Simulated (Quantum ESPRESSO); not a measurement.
**Strain and the band edges of MgS**

Wanted: volume and shear deformation potentials of MgS, with elastic constants from the same runs. The cell was relaxed beforehand at this level; its volume lies 3.6 % under that of the starting entry.

Method: DFT LDA, scalar-relativistic, plane waves, GBRV ultrasoft pseudopotentials, in Quantum ESPRESSO 7.5.

This is a report of a sequence of runs, with most program output left out.

## 1. The starting structure

Symmetry: P6_3mc, No. 186, hexagonal system. Conventional cell: a = 3.984 Å, b = 3.984 Å, c = 6.356 Å, α = 90.00°, β = 90.00°, γ = 120.00°. Nearest to Mg lie 4 S at 2.42 to 2.43 Å. Nearest to S lie 4 Mg at 2.42 to 2.43 Å. Farther neighbours and most contacts between anions are not listed.

## 2. Ground state

The self-consistent density of the unstrained cell, on which its band runs build.

scf.in

```
 &control
    calculation='scf',
    prefix='x',
    outdir='./tmp',
    pseudo_dir='./pseudo',
    tprnfor=.true.,
    tstress=.true.,
 /
 &system
    ibrav=0,
    nat=4,
    ntyp=2,
    ecutwfc=45.0,
    ecutrho=270.0,
    occupations='fixed',
    nbnd=18,
 /
 &electrons
    conv_thr=1.0d-12,
    mixing_beta=0.7,
    electron_maxstep=100,
 /
ATOMIC_SPECIES
 Mg     24.3050  Mg.upf
 S      32.0600  S.upf
CELL_PARAMETERS angstrom
     3.984064570    0.000000000    0.000000000
    -1.992032285    3.450301127    0.000000000
     0.000000000    0.000000000    6.356290860
ATOMIC_POSITIONS crystal
 Mg     0.666666667   0.333333333   0.496539184
 Mg     0.333333333   0.666666667   0.996539184
 S      0.333333333   0.666666667   0.378459815
 S      0.666666667   0.333333333   0.878459816
K_POINTS automatic
 6 6 4 0 0 0
```

Launch:

```
$ OMP_NUM_THREADS=1 mpirun -n 4 pw.x -nk 4 -in scf.in > scf.out
```

Wall time 14 s (4 MPI ranks of Arm Neoverse V1, shared host); peak memory 0.14 GiB.

This step gave:

```yaml
free_energy: -4064.4133 eV
energy_per_atom: -1016.1033 eV
volume_per_atom: 21.84 Å³
pressure: 0.005333 GPa
gap_on_the_ground_state_mesh: 3.349 eV
```

At this level the gap is 3.35 eV on the k-mesh of the self-consistent run, which can miss the band edges.

## 3. Effective masses

The curvature is taken from levels at small steps around each extremum, in 13 directions and at two step lengths.

bands.in

```
 &control
  verbosity = 'high'
    calculation='bands',
    prefix='x',
    outdir='./tmp',
    pseudo_dir='./pseudo',
 /
 &system
  nbnd = 26
    ibrav=0,
    nat=4,
    ntyp=2,
    ecutwfc=45.0,
    ecutrho=270.0,
    occupations='fixed',
 /
 &electrons
  diago_full_acc = .true.
  diago_thr_init = 1.0d-9
    conv_thr=1.0d-12,
    mixing_beta=0.7,
    electron_maxstep=100,
 /
ATOMIC_SPECIES
 Mg     24.3050  Mg.upf
 S      32.0600  S.upf
CELL_PARAMETERS angstrom
     3.984064570    0.000000000    0.000000000
    -1.992032285    3.450301127    0.000000000
     0.000000000    0.000000000    6.356290860
ATOMIC_POSITIONS crystal
 Mg     0.666666667   0.333333333   0.496539184
 Mg     0.333333333   0.666666667   0.996539184
 S      0.333333333   0.666666667   0.378459815
 S      0.666666667   0.333333333   0.878459816
K_POINTS crystal
 159
   0.000000000  0.000000000  0.000000000 1
   0.005072669 -0.002536334  0.000000000 1
   0.000000000  0.004393060  0.000000000 1
   0.000000000  0.000000000  0.008093081 1
   0.003586918  0.001312903  0.000000000 1
   0.003586918 -0.004899822  0.000000000 1
   0.003586918 -0.001793459  0.005722672 1
   0.003586918 -0.001793459 -0.005722672 1
      [... 151 more points cut here ...]
```

Launch:

```
$ OMP_NUM_THREADS=1 mpirun -n 4 pw.x -nk 4 -in bands.in > bands.out
```

Elapsed: 53 s, on 4 MPI ranks; peak memory 0.09 GiB; 3.5 min of CPU time.

Numbers from this step:

```yaml
gap: 3.349 eV
least_direct_gap_at_the_extrema: 3.349 eV
```

Principal masses from central differences at 0.008 and 0.03 1/Å; none where several bands meet, where no mass tensor could be fitted or where the gap at the point is too small for a parabola; 0.04 and 0.08 1/Å away from Γ, extrapolated to zero step, since the plane-wave count jumps with k. Band extrema:

| band | point | k1 | k2 | k3 | valleys in the zone | degeneracy | E - E_VBM (eV) | direct gap there (eV) | m1 (m_e) | m2 (m_e) | m3 (m_e) | DOS mass of one valley (m_e) | conductivity mass (m_e) | non-parabolicity (1/eV) |
| --- | --- | --- | --- | --- | --- | --- | --- | --- | --- | --- | --- | --- | --- | --- |
| conduction | Γ | 0 | 0 | 0 | 1 | 1 | 3.349 | 3.349 | 0.244 | 0.253 | 0.253 | 0.25 | 0.25 | - |
| conduction | (0,-0.5,0.34) | 0 | 0.5 | 0.3412 | 6 | 1 | 4.222 | 4.905 | 0.353 | 0.39 | 0.971 | 0.511 | 0.467 | - |
| valence | Γ | 0 | 0 | 0 | 1 | 1 | 0 | 3.349 | 0.24 | 3.46 | 3.46 | 1.42 | 0.632 | - |

The refined gap is 3.349 eV, within a few meV of the value on the ground-state mesh.

## 4. Ground state of the strained cell: uniform, +1 %

Uniform scaling of the cell gives the volume potentials and the stiffness against it.

The cell differs from the one that the last finished run ended in (a 3.984 → 4.024 Å, b 3.984 → 4.024 Å, c 6.356 → 6.420 Å).

relax.in

```
 &control
    calculation='relax',
    prefix='x',
    outdir='./tmp',
    pseudo_dir='./pseudo',
    tprnfor=.true.,
    tstress=.true.,
    forc_conv_thr=1.5d-04,
    etot_conv_thr=1.0d-06,
    nstep=40,
 /
 &system
    ibrav=0,
    nat=4,
    ntyp=2,
    ecutwfc=45.0,
    ecutrho=270.0,
    occupations='fixed',
    nbnd=18,
 /
 &electrons
    conv_thr=1.0d-10,
    mixing_beta=0.7,
    electron_maxstep=100,
 /
 &ions
 /
ATOMIC_SPECIES
 Mg     24.3050  Mg.upf
 S      32.0600  S.upf
CELL_PARAMETERS angstrom
     4.023905215    0.000000000    0.000000000
    -2.011952608    3.484804139    0.000000000
     0.000000000    0.000000000    6.419853769
ATOMIC_POSITIONS crystal
 Mg     0.666666667   0.333333333   0.496539184
 Mg     0.333333333   0.666666667   0.996539184
 S      0.333333333   0.666666667   0.378459815
 S      0.666666667   0.333333333   0.878459816
K_POINTS automatic
 6 6 4 0 0 0
```

Launch:

```
$ OMP_NUM_THREADS=1 mpirun -n 4 pw.x -nk 4 -in relax.in > relax.out
```

The job ended after 30 s (4 MPI ranks; peak memory 0.21 GiB).

Hardly anything moved in the relaxation; the energy changed by under 0.2 meV an atom.

## 5. Strained cell: uniform, +1 %

The levels at the band extrema in this cell.

bands.in

```
 &control
  verbosity = 'high'
    calculation='bands',
    prefix='x',
    outdir='./tmp',
    pseudo_dir='./pseudo',
 /
 &system
  nbnd = 23
    ibrav=0,
    nat=4,
    ntyp=2,
    ecutwfc=45.0,
    ecutrho=270.0,
    occupations='fixed',
 /
 &electrons
  diago_full_acc = .true.
  diago_thr_init = 1.0d-9
    conv_thr=1.0d-10,
    mixing_beta=0.7,
    electron_maxstep=100,
 /
 ATOMIC_SPECIES
 Mg     24.3050  Mg.upf
 S      32.0600  S.upf
CELL_PARAMETERS angstrom
     4.023905215    0.000000000    0.000000000
    -2.011952608    3.484804139    0.000000000
     0.000000000    0.000000000    6.419853769
ATOMIC_POSITIONS crystal
 Mg     0.666666667   0.333333333   0.496623600
 Mg     0.333333333   0.666666667   0.996623600
 S      0.333333333   0.666666667   0.378375399
 S      0.666666667   0.333333333   0.878375400
K_POINTS crystal
 2
   0.000000000  0.000000000  0.000000000 1
   0.000000000  0.000000000  0.000000000 1
```

Launch:

```
$ OMP_NUM_THREADS=1 mpirun -n 4 pw.x -nk 4 -in bands.in > bands.out
```

Elapsed: 2.3 s, on 4 MPI ranks; peak memory 0.21 GiB; 8.8 s of CPU time.

From the highest filled level of the list; bands 1 to 16 are filled. Levels at the listed points:

| k1 | k2 | k3 | band 14 (eV) | band 15 (eV) | band 16 (eV) | band 17 (eV) | band 18 (eV) | band 19 (eV) |
| --- | --- | --- | --- | --- | --- | --- | --- | --- |
| 0 | 0 | 0 | -0.1375 | -0.1375 | 0 | 3.201 | 4.47 | 7.307 |
| 0 | 0 | 0 | -0.1375 | -0.1375 | 0 | 3.201 | 4.47 | 7.307 |

## 6. Ground state of the strained cell: uniform, -1 %

The opposite sign, so that central differences cancel the even orders.

The cell differs from the one that the last finished run ended in (a 4.024 → 3.944 Å, b 4.024 → 3.944 Å, c 6.420 → 6.293 Å).

Changes to relax.in since step 4:

```diff
@@ -31,5 +31,5 @@
 CELL_PARAMETERS angstrom
-     4.023905215    0.000000000    0.000000000
-    -2.011952608    3.484804139    0.000000000
-     0.000000000    0.000000000    6.419853769
+     3.944223924    0.000000000    0.000000000
+    -1.972111962    3.415798116    0.000000000
+     0.000000000    0.000000000    6.292727951
 ATOMIC_POSITIONS crystal
```

Launch:

```
$ OMP_NUM_THREADS=1 mpirun -n 4 pw.x -nk 4 -in relax.in > relax.out
```

Run time: 17 s. Hardware: 4 MPI ranks; peak memory 0.21 GiB; 69 s of CPU time.

Hardly anything moved in the relaxation; the energy changed by under 0.2 meV an atom.

## 7. Strained cell: uniform, -1 %

bands.in

```
 &control
  verbosity = 'high'
    calculation='bands',
    prefix='x',
    outdir='./tmp',
    pseudo_dir='./pseudo',
 /
 &system
  nbnd = 23
    ibrav=0,
    nat=4,
    ntyp=2,
    ecutwfc=45.0,
    ecutrho=270.0,
    occupations='fixed',
 /
 &electrons
  diago_full_acc = .true.
  diago_thr_init = 1.0d-9
    conv_thr=1.0d-10,
    mixing_beta=0.7,
    electron_maxstep=100,
 /
 ATOMIC_SPECIES
 Mg     24.3050  Mg.upf
 S      32.0600  S.upf
CELL_PARAMETERS angstrom
     3.944223924    0.000000000    0.000000000
    -1.972111962    3.415798116    0.000000000
     0.000000000    0.000000000    6.292727951
ATOMIC_POSITIONS crystal
 Mg     0.666666667   0.333333333   0.496487654
 Mg     0.333333333   0.666666667   0.996487654
 S      0.333333333   0.666666667   0.378511345
 S      0.666666667   0.333333333   0.878511346
K_POINTS crystal
 2
   0.000000000  0.000000000  0.000000000 1
   0.000000000  0.000000000  0.000000000 1
```

Launch:

```
$ OMP_NUM_THREADS=1 mpirun -n 4 pw.x -nk 4 -in bands.in > bands.out
```

The job ended after 1.9 s (4 MPI ranks; peak memory 0.21 GiB; 7.4 s of CPU time).

From the highest filled level of the list; bands 1 to 16 are filled. Levels at the listed points:

| k1 | k2 | k3 | band 14 (eV) | band 15 (eV) | band 16 (eV) | band 17 (eV) | band 18 (eV) | band 19 (eV) |
| --- | --- | --- | --- | --- | --- | --- | --- | --- |
| 0 | 0 | 0 | -0.1514 | -0.1514 | 0 | 3.501 | 4.66 | 7.411 |
| 0 | 0 | 0 | -0.1514 | -0.1514 | 0 | 3.501 | 4.66 | 7.411 |

## 8. Ground state of the strained cell: along x, +1 %

A stretch along x gives the potentials and stresses for that axis.

The cell differs from the one that the last finished run ended in (a 3.944 → 4.024 Å, b 3.944 → 3.994 Å, c 6.293 → 6.356 Å, γ 120.0 → 120.2°).

Changes to relax.in since step 6:

```diff
@@ -31,5 +31,5 @@
 CELL_PARAMETERS angstrom
-     3.944223924    0.000000000    0.000000000
-    -1.972111962    3.415798116    0.000000000
-     0.000000000    0.000000000    6.292727951
+     4.023905215    0.000000000    0.000000000
+    -2.011952608    3.450301127    0.000000000
+     0.000000000    0.000000000    6.356290860
 ATOMIC_POSITIONS crystal
```

Launch:

```
$ OMP_NUM_THREADS=1 mpirun -n 4 pw.x -nk 4 -in relax.in > relax.out
```

Elapsed: 91 s, on 4 MPI ranks; peak memory 0.21 GiB.

Step by step:

| step | energy less that of the first step (eV) | largest force (eV/Å) |
| --- | --- | --- |
| 1 | 0.0000 | 0.0734 |
| 2 | -0.0004 | 0.0568 |
| 3 | -0.0006 | 0.0388 |
| 4 | -0.0009 | 0.0123 |
| 5 | -0.0009 | 0.0043 |
| 6 | -0.0009 | 0.0042 |
| 7 | -0.0009 | 0.0040 |
| 8 | -0.0009 | 0.0037 |

The relaxation ends 0.2 meV an atom lower, with a largest force of 0.0037 eV/Å.

## 9. Strained cell: along x, +1 %

bands.in

```
 &control
  verbosity = 'high'
    calculation='bands',
    prefix='x',
    outdir='./tmp',
    pseudo_dir='./pseudo',
 /
 &system
  nbnd = 23
    ibrav=0,
    nat=4,
    ntyp=2,
    ecutwfc=45.0,
    ecutrho=270.0,
    occupations='fixed',
 /
 &electrons
  diago_full_acc = .true.
  diago_thr_init = 1.0d-9
    conv_thr=1.0d-10,
    mixing_beta=0.7,
    electron_maxstep=100,
 /
 ATOMIC_SPECIES
 Mg     24.3050  Mg.upf
 S      32.0600  S.upf
CELL_PARAMETERS angstrom
     4.023905215    0.000000000    0.000000000
    -2.011952608    3.450301127    0.000000000
     0.000000000    0.000000000    6.356290860
ATOMIC_POSITIONS crystal
 Mg     0.667282668   0.334565336   0.495992060
 Mg     0.332717332   0.665434664   0.995992060
 S      0.332466576   0.664933154   0.379006940
 S      0.667533424   0.335066846   0.879006940
K_POINTS crystal
 2
   0.000000000  0.000000000  0.000000000 1
   0.000000000  0.000000000  0.000000000 1
```

Launch:

```
$ OMP_NUM_THREADS=1 mpirun -n 4 pw.x -nk 4 -in bands.in > bands.out
```

Run time: 2.3 s. Hardware: 4 MPI ranks; peak memory 0.21 GiB; 8.9 s of CPU time.

From the highest filled level of the list; bands 1 to 16 are filled. Levels at the listed points:

| k1 | k2 | k3 | band 14 (eV) | band 15 (eV) | band 16 (eV) | band 17 (eV) | band 18 (eV) | band 19 (eV) |
| --- | --- | --- | --- | --- | --- | --- | --- | --- |
| 0 | 0 | 0 | -0.192 | -0.1494 | 0 | 3.279 | 4.484 | 7.246 |
| 0 | 0 | 0 | -0.192 | -0.1494 | 0 | 3.279 | 4.484 | 7.246 |

## 10. Ground state of the strained cell: along x, -1 %

The cell differs from the one that the last finished run ended in (a 4.024 → 3.944 Å, b 3.994 → 3.974 Å, γ 120.2 → 119.8°).

Changes to relax.in since step 8:

```diff
@@ -31,4 +31,4 @@
 CELL_PARAMETERS angstrom
-     4.023905215    0.000000000    0.000000000
-    -2.011952608    3.450301127    0.000000000
+     3.944223924    0.000000000    0.000000000
+    -1.972111962    3.450301127    0.000000000
      0.000000000    0.000000000    6.356290860
```

Launch:

```
$ OMP_NUM_THREADS=1 mpirun -n 4 pw.x -nk 4 -in relax.in > relax.out
```

It took 74 s on 4 MPI ranks; peak memory 0.21 GiB.

Relaxation path:

| step | energy less that of the first step (eV) | largest force (eV/Å) |
| --- | --- | --- |
| 1 | 0.0000 | 0.0807 |
| 2 | -0.0004 | 0.0610 |
| 3 | -0.0007 | 0.0395 |
| 4 | -0.0010 | 0.0078 |
| 5 | -0.0010 | 0.0044 |
| 6 | -0.0010 | 0.0044 |
| 7 | -0.0010 | 0.0042 |
| 8 | -0.0010 | 0.0038 |

Final coordinates:

```cif
data_structure
_symmetry_space_group_name_H-M 'P 1'
_symmetry_Int_Tables_number 1
_cell_length_a 3.9442
_cell_length_b 3.9741
_cell_length_c 6.3563
_cell_angle_alpha 90.000
_cell_angle_beta 90.000
_cell_angle_gamma 119.751
_cell_volume 86.50
loop_
_atom_site_label
_atom_site_type_symbol
_atom_site_fract_x
_atom_site_fract_y
_atom_site_fract_z
_atom_site_occupancy
Mg1 Mg 0.66604 0.33208 0.49711 1
Mg2 Mg 0.33396 0.66792 0.99711 1
S3 S 0.33422 0.66844 0.37789 1
S4 S 0.66578 0.33156 0.87789 1
```

The relaxation ends 0.2 meV an atom lower, with a largest force of 0.0038 eV/Å.

## 11. Strained cell: along x, -1 %

Changes to bands.in since step 9:

```diff
@@ -27,10 +27,10 @@
 CELL_PARAMETERS angstrom
-     4.023905215    0.000000000    0.000000000
-    -2.011952608    3.450301127    0.000000000
+     3.944223924    0.000000000    0.000000000
+    -1.972111962    3.450301127    0.000000000
      0.000000000    0.000000000    6.356290860
 ATOMIC_POSITIONS crystal
- Mg     0.667282668   0.334565336   0.495992060
- Mg     0.332717332   0.665434664   0.995992060
- S      0.332466576   0.664933154   0.379006940
- S      0.667533424   0.335066846   0.879006940
+ Mg     0.666042275   0.332084549   0.497109529
+ Mg     0.333957725   0.667915451   0.997109529
+ S      0.334220428   0.668440857   0.377889470
+ S      0.665779572   0.331559143   0.877889471
 K_POINTS crystal
```

Launch:

```
$ OMP_NUM_THREADS=1 mpirun -n 4 pw.x -nk 4 -in bands.in > bands.out
```

Wall time 2.1 s (4 MPI ranks); peak memory 0.21 GiB.

From the highest filled level of the list; bands 1 to 16 are filled. Levels at the listed points:

| k1 | k2 | k3 | band 14 (eV) | band 15 (eV) | band 16 (eV) | band 17 (eV) | band 18 (eV) | band 19 (eV) |
| --- | --- | --- | --- | --- | --- | --- | --- | --- |
| 0 | 0 | 0 | -0.1392 | -0.093 | 0 | 3.418 | 4.643 | 7.368 |
| 0 | 0 | 0 | -0.1392 | -0.093 | 0 | 3.418 | 4.643 | 7.368 |

## 12. Ground state of the strained cell: along z, +1 %

A stretch along z gives the potentials and stresses for that axis.

The cell differs from the one that the last finished run ended in (a 3.944 → 3.984 Å, b 3.974 → 3.984 Å, c 6.356 → 6.420 Å, γ 119.8 → 120.0°).

Changes to relax.in since step 10:

```diff
@@ -31,5 +31,5 @@
 CELL_PARAMETERS angstrom
-     3.944223924    0.000000000    0.000000000
-    -1.972111962    3.450301127    0.000000000
-     0.000000000    0.000000000    6.356290860
+     3.984064570    0.000000000    0.000000000
+    -1.992032285    3.450301127    0.000000000
+     0.000000000    0.000000000    6.419853769
 ATOMIC_POSITIONS crystal
```

Launch:

```
$ OMP_NUM_THREADS=1 mpirun -n 4 pw.x -nk 4 -in relax.in > relax.out
```

It took 42 s on 4 MPI ranks; peak memory 0.21 GiB; 2.8 min of CPU time.

The relaxation ends 0.3 meV an atom lower, with a largest force of 4.0e-4 eV/Å.

[end of part 1 of 2]

[Launcher and loader lines and one remark on files are left out of these logs.]

[Logs are printed without paths, hosts, clocks, repeated set-up lines and the standing remarks that a program may print on its own settings, such as how far it seeks lower states.]

[Hosts, paths, dates, database ids (printed as entryN), source tags and the programs' standing remarks are cut or masked in the printed files.]
